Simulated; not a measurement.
# Angle-resolved view of bilayer Zr2HBr2, part 4 of 4

Wanted: the bands by layer, the work function or ionisation potential, and valence spectra of bilayer Zr2HBr2.

DFT, PBE, plane-wave PAW, default files, scalar-relativistic.

So far, work function, upper face (eV): step 3 (relaxation) 3.78; step 4 (bands by layer) 3.80.

### Step 6. Constant-energy maps

Analysers record intensity over the zone at fixed energy, so the same weights are taken on a square grid of wave vectors.

The input, input.yaml:

```yaml
crystal:
  lattice:
    - [3.533494, 0.0, 0.0]
    - [0.0, 5.976166901, 0.0]
    - [0.0, 0.0, 31.4867556837]
  atoms:
    - { symbol: Br, position: [0.0, 0.4319765893, 0.7505933122] }
    - { symbol: Br, position: [0.5, 0.9319462978, 0.7489074132] }
    - { symbol: Zr, position: [0.0, 0.7633700697, 0.6908024296] }
    - { symbol: Zr, position: [0.5, 0.265256076, 0.6899790958] }
    - { symbol: H, position: [0.5, 0.6128034689, 0.6709735879] }
    - { symbol: H, position: [0.0, 0.8958295546, 0.6293858558] }
    - { symbol: Zr, position: [0.0, 0.2438105384, 0.6104898862] }
    - { symbol: Zr, position: [0.5, 0.7451100922, 0.609555846] }
    - { symbol: Br, position: [0.0, 0.5767317148, 0.551606213] }
    - { symbol: Br, position: [0.5, 0.0769879076, 0.5501318725] }
    - { symbol: Br, position: [0.5, 0.7324566404, 0.4498681275] }
    - { symbol: Br, position: [0.0, 0.2327128332, 0.448393787] }
    - { symbol: Zr, position: [0.5, 0.0643344558, 0.390444154] }
    - { symbol: Zr, position: [0.0, 0.5656340096, 0.3895101138] }
    - { symbol: H, position: [0.0, 0.9136149934, 0.3706141442] }
    - { symbol: H, position: [0.5, 0.1966410791, 0.3290264121] }
    - { symbol: Zr, position: [0.5, 0.544188472, 0.3100209042] }
    - { symbol: Zr, position: [0.0, 0.0460744783, 0.3091975704] }
    - { symbol: Br, position: [0.5, 0.8774982502, 0.2510925868] }
    - { symbol: Br, position: [0.0, 0.3774679587, 0.2494066878] }
kpoints:
  mp_grid: { grid: [10, 6, 1] }
scf:
  occupations: { method: fermi_dirac, width: 0.05 }
  n_extra_bands: 21
hamiltonian:
  xc: pbe
  pseudopotentials: { kind: paw }
output:
  forces: true
  write_potential: true
  volumetric_format: []
  eigenstates:
    kpoints:
      - [0.3802649, -0.0481524, 0.0]
      - [0.4422384, -0.0481524, 0.0]
      - [-0.4957881, -0.0481524, 0.0]
      - [-0.4338146, -0.0481524, 0.0]
      - [-0.3718411, -0.0481524, 0.0]
      - [-0.3098675, -0.0481524, 0.0]
      # [... 113 more points ...]
      - [-0.0619735, 0.0, 0.0]
      - [0.0, 0.0, 0.0]
    e_range: [-3.0, 1.5]
    unfold:
      supercell_matrix: [[1, 0, 0], [0, 1, 0], [0, 0, 1]]
      layers:
        axis: 3
        edges: [0.122369, 0.34982, 0.399585, 0.600415, 0.650178, 0.877629]
```

On the command line:

```
dft run input.yaml --threads 8 --pin off --max-ram 20480MiB --backend cpu --events-out ev --progress --plain --runs-dir out
```

Numbers of over 12 decimals in the logs are rounded to 6 here.

Log:

```text
[...]
Crystal: 20 atoms, lattice volume = 664.898 Å³
Basis set: ecut = 420 eV, 12973 PW (Γ), exchange–correlation on 48×80×432 points (8 copies of the dense FFT grid, shifted against one another)
Bands: 99, of which v1, the nominal top of the filled ones, is band 78 counted from 1 (77 counted from 0)
Symmetry: 4 space group operations
[...]
k-points: 24 of 60
[...]
SCF iter   1: F=—  HF=-55818.292805 eV  |F-HF|=—  |Δ(HF+E_count)|=         —  Δρ=4.29e-3  dr2=3.11e-1  ethr=1.77e-3  ⟨swp⟩=7.8  Hψ=10873  notcnv=0  defer=48
[...]
SCF iter   8: F=-55818.278496 eV  HF=-55818.278496 eV  |F-HF|=6.26e-9  |Δ(HF+E_count)|=   6.62e-8  Δρ=9.08e-7  dr2=6.24e-9  ethr=6.41e-11  ⟨swp⟩=10.1  Hψ=16384  notcnv=0
SCF 1 converged in 8 iterations: F = -55818.278496 eV  dr2 = 6.24e-9
[...]
SCF converged after 8 iterations
Free energy (F): -55818.278496 eV
[...]
Internal energy: -55818.222778 eV  (E = F + TS)
E sigma→0 (E₀):  -55818.250637 eV
Entropy (-TS):   -0.055717 eV (-2.786 meV/atom)
Fermi energy:    4.676706 eV
[...]
--- Forces (eV/Å), atoms counted from 1 ---
  atom   1  Br     0.00000000     0.00051278     0.10635659
  atom   2  Br     0.00000000    -0.00378452     0.11224124
  atom   3  Zr     0.00000000    -0.02594622     0.10356735
  atom   4  Zr     0.00000000     0.00374110     0.07890697
  atom   5  H      0.00000000     0.00088305     0.00691309
  atom   6  H      0.00000000    -0.00100476    -0.00342309
  atom   7  Zr     0.00000000    -0.00389655    -0.01430789
  atom   8  Zr     0.00000000     0.02594630    -0.03953882
  atom   9  Br     0.00000000     0.00327301    -0.01067228
  atom  10  Br     0.00000000    -0.00084426     0.00074726
  atom  11  Br     0.00000000     0.00084426    -0.00074726
  atom  12  Br     0.00000000    -0.00327301     0.01067228
  atom  13  Zr     0.00000000    -0.02594630     0.03953882
  atom  14  Zr     0.00000000     0.00389655     0.01430789
  atom  15  H      0.00000000     0.00100476     0.00342309
  atom  16  H      0.00000000    -0.00088305    -0.00691309
  atom  17  Zr     0.00000000    -0.00374110    -0.07890697
  atom  18  Zr     0.00000000     0.02594622    -0.10356735
  atom  19  Br     0.00000000     0.00378452    -0.11224124
  atom  20  Br     0.00000000    -0.00051278    -0.10635659
  max |Σ_I F_I| component: 1.39e-17 eV/Å
--- Band table (eV; the first three rows and the last of 24) ---
  k-point 0: bands = [... 74 lower, 4.5305, 4.5672, 5.0091, 5.0296, 5.2526, 5.2781, 5.3738, 5.3969, ... 17 higher]
  k-point 1: bands = [... 74 lower, 4.5939, 4.6306, 4.9634, 4.9785, 5.2249, 5.2486, 5.3402, 5.3683, ... 17 higher]
  k-point 2: bands = [... 74 lower, 4.5418, 4.5759, 4.8743, 4.9074, 5.0045, 5.0139, 5.3793, 5.3947, ... 17 higher]
  k-point 23: bands = [... 74 lower, 3.5338, 3.5586, 4.0886, 4.0890, 4.1003, 4.1018, 6.7966, 6.8086, ... 17 higher]
```

Wall time 26 s (8 threads of AMD EPYC 9B45 (Zen 5), shared host); peak memory 5.2 GiB.

A(k, E = +0.00 eV), top over kx and ky. Zero: Fermi level; centre [0, 0, 0]; axes [1, 0, 0], [0, 1, 0].

Ten even steps from '_' (0.10 eV⁻¹) to '@' (3.10 eV⁻¹):
```
++++++++++====++==::::::==++====++++++++++
**********++++++==::::::==++++++**********
----..==::____..==========..____::==..----
__________++____..%%**%%..____++__________
____________**__::--..--::__**____________
______________==**..__..**==______________
____________....==......==....____________
__________....__..++==++..__....__________
==______++______::**++**::______++______==
::++@@==....::==**------**==::....==@@++::
::------::..::----::::::----::..::------::
::++@@==....::==**------**==::....==@@++::
==______++______::**++**::______++______==
__________....__..++==++..__....__________
____________....==......==....____________
______________==**..__..**==______________
____________**__::--..--::__**____________
__________++____..%%**%%..____++__________
----..==::____..==========..____::==..----
**********++++++==::::::==++++++**********
++++++++++====++==::::::==++====++++++++++
```
Columns: kx (Å⁻¹) from -1.10 to 1.10; rows upwards: ky (Å⁻¹) from -1.10 to 1.10.

A(k, E = -0.50 eV), top over kx and ky. Zero: Fermi level; centre [0, 0, 0]; axes [1, 0, 0], [0, 1, 0].

Values in eV⁻¹, 12 rows by 16 columns, each cell a mean:
```
0.36 0.44 0.42 0.33 0.32 1.53 0.45 0.18 0.18 0.45 1.53 0.32 0.33 0.42 0.44 0.36
0.93 1.18 1.12 0.85 0.91 1.83 0.50 0.18 0.18 0.50 1.83 0.91 0.85 1.12 1.18 0.93
1.87 2.62 2.42 1.65 1.51 1.82 1.02 0.47 0.47 1.02 1.82 1.51 1.65 2.42 2.62 1.87
2.23 2.32 2.31 2.21 1.98 1.34 1.78 1.06 1.06 1.78 1.34 1.98 2.21 2.31 2.32 2.23
1.52 2.25 1.99 1.41 1.32 2.06 0.61 0.20 0.20 0.61 2.06 1.32 1.41 1.99 2.25 1.52
0.58 0.56 0.57 0.57 0.50 1.58 0.46 0.18 0.18 0.46 1.58 0.50 0.57 0.57 0.56 0.58
0.58 0.56 0.57 0.57 0.50 1.58 0.46 0.18 0.18 0.46 1.58 0.50 0.57 0.57 0.56 0.58
1.52 2.25 1.99 1.41 1.32 2.06 0.61 0.20 0.20 0.61 2.06 1.32 1.41 1.99 2.25 1.52
2.23 2.32 2.31 2.21 1.98 1.34 1.78 1.06 1.06 1.78 1.34 1.98 2.21 2.31 2.32 2.23
1.87 2.62 2.42 1.65 1.51 1.82 1.02 0.47 0.47 1.02 1.82 1.51 1.65 2.42 2.62 1.87
0.93 1.18 1.12 0.85 0.91 1.83 0.50 0.18 0.18 0.50 1.83 0.91 0.85 1.12 1.18 0.93
0.36 0.44 0.42 0.33 0.32 1.53 0.45 0.18 0.18 0.45 1.53 0.32 0.33 0.42 0.44 0.36
```
Columns: kx (Å⁻¹) from -1.10 to 1.10; rows upwards: ky (Å⁻¹) from -1.10 to 1.10.

Levels are drawn here with a half width of 0.08 eV, so heights of A(k,E) don't compare between steps with other widths.

In the map at +0.00 eV the intensity peaks 0.89 Å⁻¹ from the map's centre (the map runs past the first zone), and 41 % of the points pass 30 % of that peak; the grid step of 0.11 Å⁻¹ is coarse against sharp contours.

### Step 7. Other settings

This step: DFT, PBE, plane-wave PAW, default files, scalar-relativistic; changed: scf.eigensolver.kind = "davidson", hamiltonian.hubbard = {"sites": [{"species": "Zr", "l": "d", "u_eff": 2.0}], "double_counting": "amf"}, crystal.symmetry = {"detect": false}.

Some settings are changed to see whether the read-outs move.

Edit input.yaml of step 6 so:

```diff
@@ -26,2 +26,3 @@
     - { symbol: Br, position: [0.0, 0.3774679587, 0.2494066878] }
+  symmetry: { detect: false }
 kpoints:
@@ -31,2 +32,3 @@
   n_extra_bands: 21
+  eigensolver: { kind: davidson }
 hamiltonian:
@@ -34,2 +36,3 @@
   pseudopotentials: { kind: paw }
+  hubbard: { sites: [{ species: Zr, l: d, u_eff: 2.0 }], double_counting: amf }
 output:
@@ -38,18 +41,12 @@
   volumetric_format: []
-  eigenstates:
-    kpoints:
-      - [0.3802649, -0.0481524, 0.0]
-      - [0.4422384, -0.0481524, 0.0]
-      - [-0.4957881, -0.0481524, 0.0]
-      - [-0.4338146, -0.0481524, 0.0]
-      - [-0.3718411, -0.0481524, 0.0]
-      - [-0.3098675, -0.0481524, 0.0]
-      # [... 113 more points ...]
-      - [-0.0619735, 0.0, 0.0]
-      - [0.0, 0.0, 0.0]
-    e_range: [-3.0, 1.5]
-    unfold:
-      supercell_matrix: [[1, 0, 0], [0, 1, 0], [0, 0, 1]]
-      layers:
-        axis: 3
-        edges: [0.122369, 0.34982, 0.399585, 0.600415, 0.650178, 0.877629]
+  dos:
+    projected:
+      site_lists:
+        layer_1: [1, 0]
+        layer_2: [3, 2]
+        layer_3: [4]
+        middle: [8, 9, 10, 11]
+        other_layers: [5, 6, 7, 12, 13, 14, 15, 16, 17, 18, 19]
+    de: 0.05
+    e_range: [-30, 12]
+    method: { smearing: { sigma: 0.15, scheme: gaussian } }
```

Log:

```text
Br: projections on atomic orbitals take those of the free atom [Ar 3d10] 4s2 4p5, of charge +0.00 (hamiltonian.pseudopotentials.projection_atoms); the dataset's partial waves leave at most 2.8e-6 of an orbital's norm unspanned inside its sphere
Zr: projections on atomic orbitals take those of the free atom [Ar 3d10] 4s2 4p6 4d2 5s2, of charge +0.00 (hamiltonian.pseudopotentials.projection_atoms); the dataset's partial waves leave at most 4.4e-6 of an orbital's norm unspanned inside its sphere
H: projections on atomic orbitals take those of the free atom 1s1, of charge +0.00 (hamiltonian.pseudopotentials.projection_atoms); the dataset's partial waves leave at most 1.2e-11 of an orbital's norm unspanned inside its sphere
[...]
davidson cushion auto → on  (block headroom 21 < Hubbard manifold empty extent 32; pin scf.eigensolver.cushion to override)
Crystal: 20 atoms, lattice volume = 664.898 Å³
Basis set: ecut = 420 eV, 12973 PW (Γ), exchange–correlation on 48×80×432 points (8 copies of the dense FFT grid, shifted against one another)
Bands: 99, of which v1, the nominal top of the filled ones, is band 78 counted from 1 (77 counted from 0)
Symmetry: 1 space group operations
k-points: 32 of 60 (time reversal used)
[...]
SCF iter  10: F=-55818.638756 eV  HF=-55818.638756 eV  |F-HF|=4.03e-8  |Δ(HF+E_count)|=   2.59e-7  Δρ=1.48e-6  dr2=1.19e-8  ethr=1.16e-10  ⟨swp⟩=3.1  Hψ=8279  notcnv=0
SCF 1 converged in 10 iterations: F = -55818.638756 eV  dr2 = 1.19e-8
  Residual-converged pass: ⟨swp⟩=8.0  Hψ=18496  notcnv=0  max |occ|·‖R‖ = 9.4e-9 eV (tolerance 1.0e-8 eV)  dr2=1.21e-8  dr2_onsite=1.59e-9  max |Δocc| = 8.0e-9
[...]
SCF converged after 10 iterations
Free energy (F): -55818.638756 eV
[...]
Internal energy: -55818.589471 eV  (E = F + TS)
E sigma→0 (E₀):  -55818.614114 eV
Entropy (-TS):   -0.049285 eV (-2.464 meV/atom)
Fermi energy:    4.566088 eV
[...]
DFT+U double counting: amf (around mean field; hamiltonian.hubbard.double_counting)
--- Forces (eV/Å), atoms counted from 1 ---
  atom   1  Br    -0.00000000    -0.01786974     0.15136370
  atom   2  Br    -0.00000000     0.01760553     0.15224372
  atom   3  Zr    -0.00000004    -0.02365469     0.04327736
  atom   4  Zr    -0.00000001     0.00881809     0.14645262
  atom   5  H      0.00000003    -0.03911005    -0.02150491
  atom   6  H     -0.00000002     0.03909313     0.02486398
  atom   7  Zr    -0.00000001    -0.00943489    -0.08201737
  atom   8  Zr     0.00000005     0.02312611     0.02151654
  atom   9  Br    -0.00000001    -0.01801556    -0.04862753
  atom  10  Br    -0.00000001     0.01776357    -0.04479990
  atom  11  Br     0.00000001    -0.01776368     0.04479979
  atom  12  Br     0.00000001     0.01801570     0.04862751
  atom  13  Zr     0.00000003    -0.02312598    -0.02151635
  atom  14  Zr    -0.00000001     0.00943479     0.08201882
  atom  15  H     -0.00000002    -0.03909333    -0.02486388
  atom  16  H      0.00000001     0.03910962     0.02150497
  atom  17  Zr     0.00000001    -0.00881814    -0.14645135
  atom  18  Zr    -0.00000005     0.02365461    -0.04327760
  atom  19  Br     0.00000002    -0.01760501    -0.15224368
  atom  20  Br    -0.00000001     0.01786928    -0.15136432
  max |Σ_I F_I| component: 2.14e-6 eV/Å
--- Band table (eV; the first three rows and the last of 32) ---
  k-point 0: bands = [... 74 lower, 4.3684, 4.3989, 4.9551, 4.9749, 5.2225, 5.2432, 5.3306, 5.3521, ... 17 higher]
  k-point 1: bands = [... 74 lower, 4.4289, 4.4630, 4.9194, 4.9332, 5.2145, 5.2306, 5.3241, 5.3514, ... 17 higher]
  k-point 2: bands = [... 74 lower, 4.4434, 4.4889, 4.7789, 4.7964, 4.9795, 4.9871, 5.3692, 5.3854, ... 17 higher]
  k-point 31: bands = [... 74 lower, 3.3934, 3.4235, 3.9778, 3.9782, 3.9914, 3.9918, 6.8762, 6.8831, ... 17 higher]
Occupation matrices written to <dir>
```

Run time: 21 s. Hardware: 8 threads; peak memory 4.4 GiB.

Numbers from this step:

```yaml
free_energy: -55818.6388 eV
energy_at_zero_smearing: -55818.6141 eV
smearing_term_ts: 0.04929 eV
fermi_energy: 4.566 eV
symmetry_operations: 1
share_of_occupied_states_in_no_projected_shell: 0.0068 of the occupied states in the window
dos_at_the_fermi_level: 6.022 states/eV/cell
work_function_upper_face: 3.921 eV
work_function_lower_face: 3.921 eV
```

Side by side:

```
                               quantity  this run  base run  difference
         work function, upper face (eV)    3.9209    3.7953       0.126
         work function, lower face (eV)    3.9209    3.7953       0.126
DOS at the Fermi level (states/eV/cell)     6.022    6.7093      -0.687
```

One result that differs is the work function, upper face, 3.92 eV against 3.80 eV.

The work function move by 0.13 eV at most against the base run.

### Step 8. What came out

```
work function : 3.80 eV
```

What this shows: The Fermi level of bilayer Zr2HBr2 lies 3.80 eV below the vacuum. At 21.2 eV the valence spectrum has its highest listed peaks within 10.8 eV at 0.9 eV (Zr 4d), 5.0 eV (Br 4p) and 6.2 eV (Br 4p). At 1486.7 eV the valence spectrum has its highest listed peaks within 13 eV at 0.9 eV (Zr 4d), 5.0 eV (Br 4p) and 6.2 eV (Br 4p), and the deeper Zr 4p line at 27.3 eV is higher still (without the spin–orbit splitting that a measurement shows). The shell named is the one with most of the intensity, cross sections included, not always the one with most states there. In the main run, from 1486.7 eV towards hard X-rays the Br 4s share grows by 12 points, as its cross section falls more slowly with photon energy than those of the shells it gains on. The structure comes from a computed Materials Project entry, not from a measurement.

[Logs are printed without paths, hosts, clocks, repeated set-up lines and the standing remarks that a program may print on its own settings, such as how far it seeks lower states.]

[Hosts, paths, dates, database ids (printed as entryN), source tags and the programs' standing remarks are cut or masked in the printed files.]

[Maps of the electrostatic potential energy from the program leave out the sawtooth potential of an applied field or a dipole correction, so their vacuum need not be flat; work functions include it.]
